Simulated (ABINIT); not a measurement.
An input for ABINIT 10.8.3 (KIO3 (R3)):

```
acell 3*1.0 Angstrom
rprim 
  3.155098949409 1.821597227778 2.678999402088
  -3.155098949409 1.821597227778 2.678999402088
  0.000000000000 -3.643194455506 2.678999402123
ntypat 3
znucl 19 53 8
natom 5
typat 1 2 3 3 3
xred 
  0.505789000000 0.505789000000 0.505789000000
  0.004742000000 0.004742000000 0.004742000000
  0.599984000000 0.035378000000 0.057337000000
  0.035378000000 0.057337000000 0.599984000000
  0.057337000000 0.599984000000 0.035378000000
pp_dirpath "pseudos"
pseudos "K.upf, I.upf, O.upf"
ecut 36
nspinor 2
ngkpt 2 2 2
nshiftk 1
shiftk 0 0 0
kptopt 1
chksymbreak 0
iscf -2
irdden 1
istwfk *1
nband 136
nbdbuf 12
tolwfr 1e-09
nstep 60
prtvol 0
indata_prefix "in"
outdata_prefix "out"
tmpdata_prefix "tmp"
```

```sh
OMP_NUM_THREADS=1 mpirun -n 8 abinit run.abi > log
```

How long will it take on 8 MPI ranks of Arm Neoverse V1, shared host, and how much memory?

It took 90 s; on shared hardware allow 45 s to 3 min. Peak host memory was 0.73 GiB.

[Paths, hosts, dates, memory and timing lines, banners, echoed tables and standing remarks are left out of the program output.]

[Logs are printed without paths, hosts, clocks, repeated set-up lines and the standing remarks that a program may print on its own settings, such as how far it seeks lower states.]

[Runs of the session that timed out or met a known fault of the program may be left out.]

[Hosts, paths, dates, database ids (printed as entryN), source tags and the programs' standing remarks are cut or masked in the printed files.]

[G0W0 gaps are taken among the corrected bands and points alone; a level outside them can change the order at an edge.]

[Where the unnamed code stands beside ABINIT at settings called matched, ABINIT's density can come from a denser mesh and the files from another edition; pairs whose starting gaps differed by over 0.03 eV were left out, so agreement reads better than it is.]
